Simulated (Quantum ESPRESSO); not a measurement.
# Collinear magnetic orders of Mn3GaC with Quantum ESPRESSO, part 2 of 2

Aim: find out which collinear order of Mn3GaC costs least.

Quantum ESPRESSO 7.5; PBE; plane waves with GBRV 1.5 PBE potentials, no spin-orbit coupling.

So far, absolute magnetization (μB): step 2 (run 1 (ferro +++)) 6.73.

**4. Start 3: antiferro q=(0,1/2,1/2) +−+−+−**

The cell is doubled to 10 atoms to hold this order.

pw.in

```
&CONTROL
  calculation = 'scf'
  prefix = 'pwscf'
  outdir = './tmp'
  pseudo_dir = './pseudo'
  disk_io = 'nowf'
/
&SYSTEM
  ibrav = 0
  celldm(1) = 8
  nat = 10
  ntyp = 4
  ecutwfc = 40
  ecutrho = 280
  nbnd = 84
  occupations = 'smearing'
  smearing = 'fd'
  degauss = 0.00367493
  nspin = 2
  starting_magnetization(1) = 0.2333
  starting_magnetization(2) = -0.2333
  starting_magnetization(3) = 0
  starting_magnetization(4) = 0
/
&ELECTRONS
  conv_thr = 2d-08
  electron_maxstep = 150
  mixing_beta = 0.3
/
ATOMIC_SPECIES
Mn1    54.9380 mn_pbe_v1.5.uspp.F.UPF
Mn2    54.9380 mn_pbe_v1.5.uspp.F.UPF
Ga     69.7230 ga_pbe_v1.4.uspp.F.UPF
C      12.0110 c_pbe_v1.2.uspp.F.UPF
CELL_PARAMETERS alat
   0.9202966226928    0.0000000000000    0.0000000000000
   0.0000000000000    1.8405932453855    0.0000000000000
   0.0000000000000    0.9202966226928    0.9202966226928
ATOMIC_POSITIONS crystal
Mn1     0.0000000000    0.0000000000    0.5000000000
Mn2     0.0000000000    0.5000000000    0.5000000000
Mn1     0.5000000000    0.7500000000    0.5000000000
Mn2     0.5000000000    0.2500000000    0.5000000000
Mn1     0.5000000000    0.2500000000    0.0000000000
Mn2     0.5000000000    0.7500000000    0.0000000000
Ga      0.0000000000    0.0000000000    0.0000000000
Ga      0.0000000000    0.5000000000    0.0000000000
C       0.5000000000    0.0000000000    0.5000000000
C       0.5000000000    0.5000000000    0.5000000000
K_POINTS automatic
8 4 8 0 0 0
```

Run with:

```console
$ OMP_NUM_THREADS=1 mpirun -n 4 pw.x -nk 4 -in pw.in > pw.out
```

The log of the run:

```text
     [... lines left out ...]
Program PWSCF v.7.5 starts
     [... lines left out ...]
     number of atoms/cell      =           10
     [... lines left out ...]
     number of electrons       =       136.00
     number of Kohn-Sham states=           84
     kinetic-energy cutoff     =      40.0000  Ry
     charge density cutoff     =     280.0000  Ry
     scf convergence threshold =      2.0E-08
     [... lines left out ...]
      4 Sym. Ops. (no inversion) found
     [... lines left out ...]
     number of k points=    65  Fermi-Dirac smearing, width (Ry)=  0.0037
     [... lines left out ...]
     iteration # 20     ecut=    40.00 Ry     beta= 0.30
     [... lines left out ...]
     Magnetic moment per site  (integrated on atomic sphere of radius R)
     atom   1 (R=0.190)  charge= 12.0141  magn=  2.1812
     atom   2 (R=0.190)  charge= 12.0140  magn= -2.1811
     atom   3 (R=0.190)  charge= 12.0107  magn=  1.6970
     atom   4 (R=0.190)  charge= 12.0107  magn= -1.6971
     atom   5 (R=0.190)  charge= 12.0107  magn=  1.6971
     atom   6 (R=0.190)  charge= 12.0108  magn= -1.6971
     atom   7 (R=0.268)  charge= 17.6336  magn=  0.0039
     atom   8 (R=0.268)  charge= 17.6336  magn= -0.0039
     atom   9 (R=0.190)  charge=  3.0840  magn= -0.0386
     atom  10 (R=0.190)  charge=  3.0840  magn=  0.0386
     [... lines left out ...]
     the Fermi energy is    15.8605 ev
!    total energy              =   -2120.97920870 Ry
     estimated scf accuracy    <       0.00000001 Ry
     smearing contrib. (-TS)   =      -0.00575187 Ry
     [... lines left out ...]
     total magnetization       =    -0.00 Bohr mag/cell
     absolute magnetization    =    13.51 Bohr mag/cell
     convergence has been achieved in  20 iterations
```

Run time: 13 min. Hardware: 4 MPI ranks of Arm Neoverse N1, shared host; peak memory 1.2 GiB.

Spin moment in the atom's sphere by atom:

```tsv
atom	spin moment in the atom's sphere (μB)
Mn1	2.18
Mn2	-2.18
Mn3	1.70
Mn4	-1.70
Mn5	1.70
Mn6	-1.70
Ga7	0.00
Ga8	0.00
C9	-0.04
C10	0.04
```

Numbers from this step:

| Property | Result |
| --- | --- |
| smearing term TS | 0.07826 eV |
| magnetization | 0 μB |
| absolute magnetization | 13.51 μB |
| final state | antiferromagnetic |

**5. Run 4, typed as antiferro q=(0,0,1/2) +−−++−**

The cell is doubled to 10 atoms to hold this order.

pw.in

```
&CONTROL
  calculation = 'scf'
  prefix = 'pwscf'
  outdir = './tmp'
  pseudo_dir = './pseudo'
  disk_io = 'nowf'
/
&SYSTEM
  ibrav = 0
  celldm(1) = 8
  nat = 10
  ntyp = 4
  ecutwfc = 40
  ecutrho = 280
  nbnd = 84
  occupations = 'smearing'
  smearing = 'fd'
  degauss = 0.00367493
  nspin = 2
  starting_magnetization(1) = 0.2333
  starting_magnetization(2) = -0.2333
  starting_magnetization(3) = 0
  starting_magnetization(4) = 0
/
&ELECTRONS
  conv_thr = 2d-08
  electron_maxstep = 150
  mixing_beta = 0.3
/
ATOMIC_SPECIES
Mn1    54.9380 mn_pbe_v1.5.uspp.F.UPF
Mn2    54.9380 mn_pbe_v1.5.uspp.F.UPF
Ga     69.7230 ga_pbe_v1.4.uspp.F.UPF
C      12.0110 c_pbe_v1.2.uspp.F.UPF
CELL_PARAMETERS alat
   0.9202966226928    0.0000000000000    0.0000000000000
   0.0000000000000    0.9202966226928    0.0000000000000
   0.0000000000000    0.0000000000000    1.8405932453855
ATOMIC_POSITIONS crystal
Mn1     0.0000000000    0.5000000000    0.2500000000
Mn2     0.0000000000    0.5000000000    0.7500000000
Mn2     0.5000000000    0.0000000000    0.2500000000
Mn1     0.5000000000    0.0000000000    0.7500000000
Mn1     0.5000000000    0.5000000000    0.0000000000
Mn2     0.5000000000    0.5000000000    0.5000000000
Ga      0.0000000000    0.0000000000    0.0000000000
Ga      0.0000000000    0.0000000000    0.5000000000
C       0.5000000000    0.5000000000    0.2500000000
C       0.5000000000    0.5000000000    0.7500000000
K_POINTS automatic
8 8 4 0 0 0
```

The log of the run:

```text
     [... lines left out ...]
Program PWSCF v.7.5 starts
     [... lines left out ...]
     number of atoms/cell      =           10
     [... lines left out ...]
     number of electrons       =       136.00
     number of Kohn-Sham states=           84
     kinetic-energy cutoff     =      40.0000  Ry
     charge density cutoff     =     280.0000  Ry
     scf convergence threshold =      2.0E-08
     [... lines left out ...]
      8 Sym. Ops. (no inversion) found
     [... lines left out ...]
     number of k points=    45  Fermi-Dirac smearing, width (Ry)=  0.0037
     [... lines left out ...]
     iteration # 26     ecut=    40.00 Ry     beta= 0.30
     [... lines left out ...]
     Magnetic moment per site  (integrated on atomic sphere of radius R)
     atom   1 (R=0.190)  charge= 12.0100  magn=  2.0829
     atom   2 (R=0.190)  charge= 12.0100  magn= -2.0831
     atom   3 (R=0.190)  charge= 12.0100  magn= -2.0831
     atom   4 (R=0.190)  charge= 12.0100  magn=  2.0829
     atom   5 (R=0.190)  charge= 12.0119  magn=  1.2178
     atom   6 (R=0.190)  charge= 12.0119  magn= -1.2166
     atom   7 (R=0.268)  charge= 17.6327  magn= -0.0359
     atom   8 (R=0.268)  charge= 17.6327  magn=  0.0359
     atom   9 (R=0.190)  charge=  3.0844  magn= -0.0000
     atom  10 (R=0.190)  charge=  3.0844  magn= -0.0000
     [... lines left out ...]
     the Fermi energy is    15.8636 ev
!    total energy              =   -2120.97148091 Ry
     estimated scf accuracy    <          9.8E-09 Ry
     smearing contrib. (-TS)   =      -0.00563363 Ry
     [... lines left out ...]
     total magnetization       =     0.00 Bohr mag/cell
     absolute magnetization    =    13.10 Bohr mag/cell
     convergence has been achieved in  26 iterations
```

The job ended after 10 min (4 MPI ranks; peak memory 1 GiB).

This step gave:

```yaml
smearing_term_ts: 0.07665 eV
magnetization: 0 μB
absolute_magnetization: 13.10 μB
final_state: antiferromagnetic
largest_moment: 2.083 μB
```

**6. Start 5: antiferro q=(1/2,1/2,1/2) +−+−+−**

This order needs a doubled cell of 10 atoms.

pw.in

```
&CONTROL
  calculation = 'scf'
  prefix = 'pwscf'
  outdir = './tmp'
  pseudo_dir = './pseudo'
  disk_io = 'nowf'
/
&SYSTEM
  ibrav = 0
  celldm(1) = 8
  nat = 10
  ntyp = 4
  ecutwfc = 40
  ecutrho = 280
  nbnd = 84
  occupations = 'smearing'
  smearing = 'fd'
  degauss = 0.00367493
  nspin = 2
  starting_magnetization(1) = 0.2333
  starting_magnetization(2) = -0.2333
  starting_magnetization(3) = 0
  starting_magnetization(4) = 0
/
&ELECTRONS
  conv_thr = 2d-08
  electron_maxstep = 150
  mixing_beta = 0.3
/
ATOMIC_SPECIES
Mn1    54.9380 mn_pbe_v1.5.uspp.F.UPF
Mn2    54.9380 mn_pbe_v1.5.uspp.F.UPF
Ga     69.7230 ga_pbe_v1.4.uspp.F.UPF
C      12.0110 c_pbe_v1.2.uspp.F.UPF
CELL_PARAMETERS alat
   1.8405932453855    0.0000000000000    0.0000000000000
   0.9202966226928    0.9202966226928    0.0000000000000
   0.9202966226928    0.0000000000000    0.9202966226928
ATOMIC_POSITIONS crystal
Mn1     0.5000000000    0.5000000000    0.5000000000
Mn2     0.0000000000    0.5000000000    0.5000000000
Mn1     0.0000000000    0.0000000000    0.5000000000
Mn2     0.5000000000    0.0000000000    0.5000000000
Mn1     0.0000000000    0.5000000000    0.0000000000
Mn2     0.5000000000    0.5000000000    0.0000000000
Ga      0.0000000000    0.0000000000    0.0000000000
Ga      0.5000000000    0.0000000000    0.0000000000
C       0.7500000000    0.5000000000    0.5000000000
C       0.2500000000    0.5000000000    0.5000000000
K_POINTS automatic
4 8 8 0 0 0
```

The log of the run:

```text
     [... lines left out ...]
Program PWSCF v.7.5 starts
     [... lines left out ...]
     number of atoms/cell      =           10
     [... lines left out ...]
     number of electrons       =       136.00
     number of Kohn-Sham states=           84
     kinetic-energy cutoff     =      40.0000  Ry
     charge density cutoff     =     280.0000  Ry
     scf convergence threshold =      2.0E-08
     [... lines left out ...]
     12 Sym. Ops., with inversion, found
     [... lines left out ...]
     number of k points=    35  Fermi-Dirac smearing, width (Ry)=  0.0037
     [... lines left out ...]
     iteration # 19     ecut=    40.00 Ry     beta= 0.30
     [... lines left out ...]
     Magnetic moment per site  (integrated on atomic sphere of radius R)
     atom   1 (R=0.190)  charge= 12.0068  magn=  1.6284
     atom   2 (R=0.190)  charge= 12.0068  magn= -1.6297
     atom   3 (R=0.190)  charge= 12.0068  magn=  1.6284
     atom   4 (R=0.190)  charge= 12.0068  magn= -1.6297
     atom   5 (R=0.190)  charge= 12.0068  magn=  1.6284
     atom   6 (R=0.190)  charge= 12.0068  magn= -1.6297
     atom   7 (R=0.268)  charge= 17.6307  magn=  0.0010
     atom   8 (R=0.268)  charge= 17.6307  magn= -0.0010
     atom   9 (R=0.190)  charge=  3.0797  magn=  0.0001
     atom  10 (R=0.190)  charge=  3.0797  magn=  0.0001
     [... lines left out ...]
     the Fermi energy is    15.7838 ev
!    total energy              =   -2120.97697219 Ry
     estimated scf accuracy    <       0.00000002 Ry
     smearing contrib. (-TS)   =      -0.00662913 Ry
     [... lines left out ...]
     total magnetization       =    -0.00 Bohr mag/cell
     absolute magnetization    =    11.78 Bohr mag/cell
     convergence has been achieved in  19 iterations
```

Run time: 9.4 min. Hardware: 4 MPI ranks; peak memory 1 GiB; 38 min of CPU time.

Read from the output:

* smearing term TS: 0.09019 eV
* magnetization: 0 μB
* absolute magnetization: 11.78 μB
* final state: antiferromagnetic
* largest moment: 1.630 μB

**7. Run 6 (ferri ++−)**

pw.in

```
&CONTROL
  calculation = 'scf'
  prefix = 'pwscf'
  outdir = './tmp'
  pseudo_dir = './pseudo'
  disk_io = 'nowf'
/
&SYSTEM
  ibrav = 0
  celldm(1) = 8
  nat = 5
  ntyp = 4
  ecutwfc = 40
  ecutrho = 280
  nbnd = 46
  occupations = 'smearing'
  smearing = 'fd'
  degauss = 0.00367493
  nspin = 2
  starting_magnetization(1) = 0.2333
  starting_magnetization(2) = -0.2333
  starting_magnetization(3) = 0
  starting_magnetization(4) = 0
/
&ELECTRONS
  conv_thr = 1d-08
  electron_maxstep = 150
  mixing_beta = 0.3
/
ATOMIC_SPECIES
Mn1    54.9380 mn_pbe_v1.5.uspp.F.UPF
Mn2    54.9380 mn_pbe_v1.5.uspp.F.UPF
Ga     69.7230 ga_pbe_v1.4.uspp.F.UPF
C      12.0110 c_pbe_v1.2.uspp.F.UPF
CELL_PARAMETERS alat
   0.9202966226928    0.0000000000000    0.0000000000000
   0.0000000000000    0.9202966226928    0.0000000000000
   0.0000000000000    0.0000000000000    0.9202966226928
ATOMIC_POSITIONS crystal
Mn1     0.0000000000    0.5000000000    0.5000000000
Mn1     0.5000000000    0.0000000000    0.5000000000
Mn2     0.5000000000    0.5000000000    0.0000000000
Ga      0.0000000000    0.0000000000    0.0000000000
C       0.5000000000    0.5000000000    0.5000000000
K_POINTS automatic
8 8 8 0 0 0
```

The log of the run:

```text
     [... lines left out ...]
Program PWSCF v.7.5 starts
     [... lines left out ...]
     number of atoms/cell      =            5
     [... lines left out ...]
     number of electrons       =        68.00
     number of Kohn-Sham states=           46
     kinetic-energy cutoff     =      40.0000  Ry
     charge density cutoff     =     280.0000  Ry
     scf convergence threshold =      1.0E-08
     [... lines left out ...]
     16 Sym. Ops., with inversion, found
     [... lines left out ...]
     number of k points=    75  Fermi-Dirac smearing, width (Ry)=  0.0037
     [... lines left out ...]
     iteration # 18     ecut=    40.00 Ry     beta= 0.30
     [... lines left out ...]
     Magnetic moment per site  (integrated on atomic sphere of radius R)
     atom   1 (R=0.190)  charge= 12.0052  magn=  1.3955
     atom   2 (R=0.190)  charge= 12.0052  magn=  1.3955
     atom   3 (R=0.190)  charge= 12.0086  magn= -2.1554
     atom   4 (R=0.268)  charge= 17.6323  magn= -0.0368
     atom   5 (R=0.190)  charge=  3.0798  magn= -0.0283
     [... lines left out ...]
     the Fermi energy is    15.8193 ev
!    total energy              =   -1060.48553817 Ry
     estimated scf accuracy    <          9.7E-09 Ry
     smearing contrib. (-TS)   =      -0.00230737 Ry
     [... lines left out ...]
     total magnetization       =     0.63 Bohr mag/cell
     absolute magnetization    =     6.08 Bohr mag/cell
     convergence has been achieved in  18 iterations
```

Elapsed: 2.3 min, on 4 MPI ranks; peak memory 0.55 GiB; 9.1 min of CPU time.

This step gave:

- smearing term TS: 0.03139 eV
- magnetization: 0.63 μB
- absolute magnetization: 6.078 μB
- final state: ferrimagnetic
- largest moment: 2.155 μB

**8. Run 7 (no spin polarisation)**

pw.in

```
&CONTROL
  calculation = 'scf'
  prefix = 'pwscf'
  outdir = './tmp'
  pseudo_dir = './pseudo'
  disk_io = 'nowf'
/
&SYSTEM
  ibrav = 0
  celldm(1) = 8
  nat = 5
  ntyp = 3
  ecutwfc = 40
  ecutrho = 280
  nbnd = 44
  occupations = 'smearing'
  smearing = 'fd'
  degauss = 0.00367493
/
&ELECTRONS
  conv_thr = 1d-08
  electron_maxstep = 150
  mixing_beta = 0.3
/
ATOMIC_SPECIES
Mn     54.9380 mn_pbe_v1.5.uspp.F.UPF
Ga     69.7230 ga_pbe_v1.4.uspp.F.UPF
C      12.0110 c_pbe_v1.2.uspp.F.UPF
CELL_PARAMETERS alat
   0.9202966226928    0.0000000000000    0.0000000000000
   0.0000000000000    0.9202966226928    0.0000000000000
   0.0000000000000    0.0000000000000    0.9202966226928
ATOMIC_POSITIONS crystal
Mn      0.0000000000    0.5000000000    0.5000000000
Mn      0.5000000000    0.0000000000    0.5000000000
Mn      0.5000000000    0.5000000000    0.0000000000
Ga      0.0000000000    0.0000000000    0.0000000000
C       0.5000000000    0.5000000000    0.5000000000
K_POINTS automatic
8 8 8 0 0 0
```

The log of the run:

```text
     [... lines left out ...]
Program PWSCF v.7.5 starts
     [... lines left out ...]
     number of atoms/cell      =            5
     [... lines left out ...]
     number of electrons       =        68.00
     number of Kohn-Sham states=           44
     kinetic-energy cutoff     =      40.0000  Ry
     charge density cutoff     =     280.0000  Ry
     scf convergence threshold =      1.0E-08
     [... lines left out ...]
     48 Sym. Ops., with inversion, found
     [... lines left out ...]
     number of k points=    35  Fermi-Dirac smearing, width (Ry)=  0.0037
     [... lines left out ...]
     iteration # 12     ecut=    40.00 Ry     beta= 0.30
     [... lines left out ...]
     the Fermi energy is    15.5776 ev
!    total energy              =   -1060.44030129 Ry
     estimated scf accuracy    <          1.5E-10 Ry
     smearing contrib. (-TS)   =      -0.00652360 Ry
     [... lines left out ...]
     convergence has been achieved in  12 iterations
```

It took 24 s on 4 MPI ranks; peak memory 0.38 GiB; 96 s of CPU time.

Numbers from this step:

```yaml
smearing_term_ts: 0.08876 eV
final_state: non-magnetic (no spin polarisation)
```

**9. The states side by side**

An order is kept where moments of 0.15 μB or more survive with the typed signs; meshes match where a doubled cell samples the same k points as the first cell.

Ferrimagnetic means that a moment over 0.15 μB on a transition or rare-earth metal, induced ones included, opposes the net moment. Orders:

```tsv
start	final state	typed order kept	energy over the lowest (meV a seeded atom)	largest site moment (μB)	net moment (μB a cell of the first run)	mesh matched	CPU time (s)
ferro +++	ferromagnetic	yes	0	1.825	5.909	yes	235.5
antiferro q=(0,0,1/2) +-+-+-	antiferromagnetic	yes	8.218	1.944	0	yes	2445
antiferro q=(0,1/2,1/2) +-+-+-	antiferromagnetic	yes	2.584	2.181	0	yes	3204
antiferro q=(0,0,1/2) +--++-	antiferromagnetic	yes	20.11	2.083	0	yes	2448
antiferro q=(1/2,1/2,1/2) +-+-+-	antiferromagnetic	yes	7.655	1.63	0.002049	yes	2265
ferri ++-	ferrimagnetic	yes	21.02	2.155	0.6298	yes	547.6
no spin polarisation	non-magnetic	-	226.2	0	0	yes	96.39
```

**10. What came out**

```json
{
  "lowest state found": "ferromagnetic (from ferro +++)",
  "largest site moment": "1.82 μB",
  "next state with moments": "antiferromagnetic, 2.58 meV a seeded atom higher",
  "state without moments": "226 meV a seeded atom higher"
}
```

What this shows: The two lowest states lie so close that the mesh, the smearing, the functional or spin–orbit coupling could swap them. Only these 7 starts were compared; other wavevectors, canted and longer-period orders were not.

[Logs and program files are shortened in this print: banners, set-up blocks, solver, clock and traceback lines can be left out without a mark of their own.]

[Logs are printed without paths, hosts, clocks, repeated set-up lines and the standing remarks that a program may print on its own settings, such as how far it seeks lower states.]

[Hosts, paths, dates, database ids (printed as entryN), source tags and the programs' standing remarks are cut or masked in the printed files.]

[Where a cell is said to come from a database of computed structures, the database is the Materials Project.]
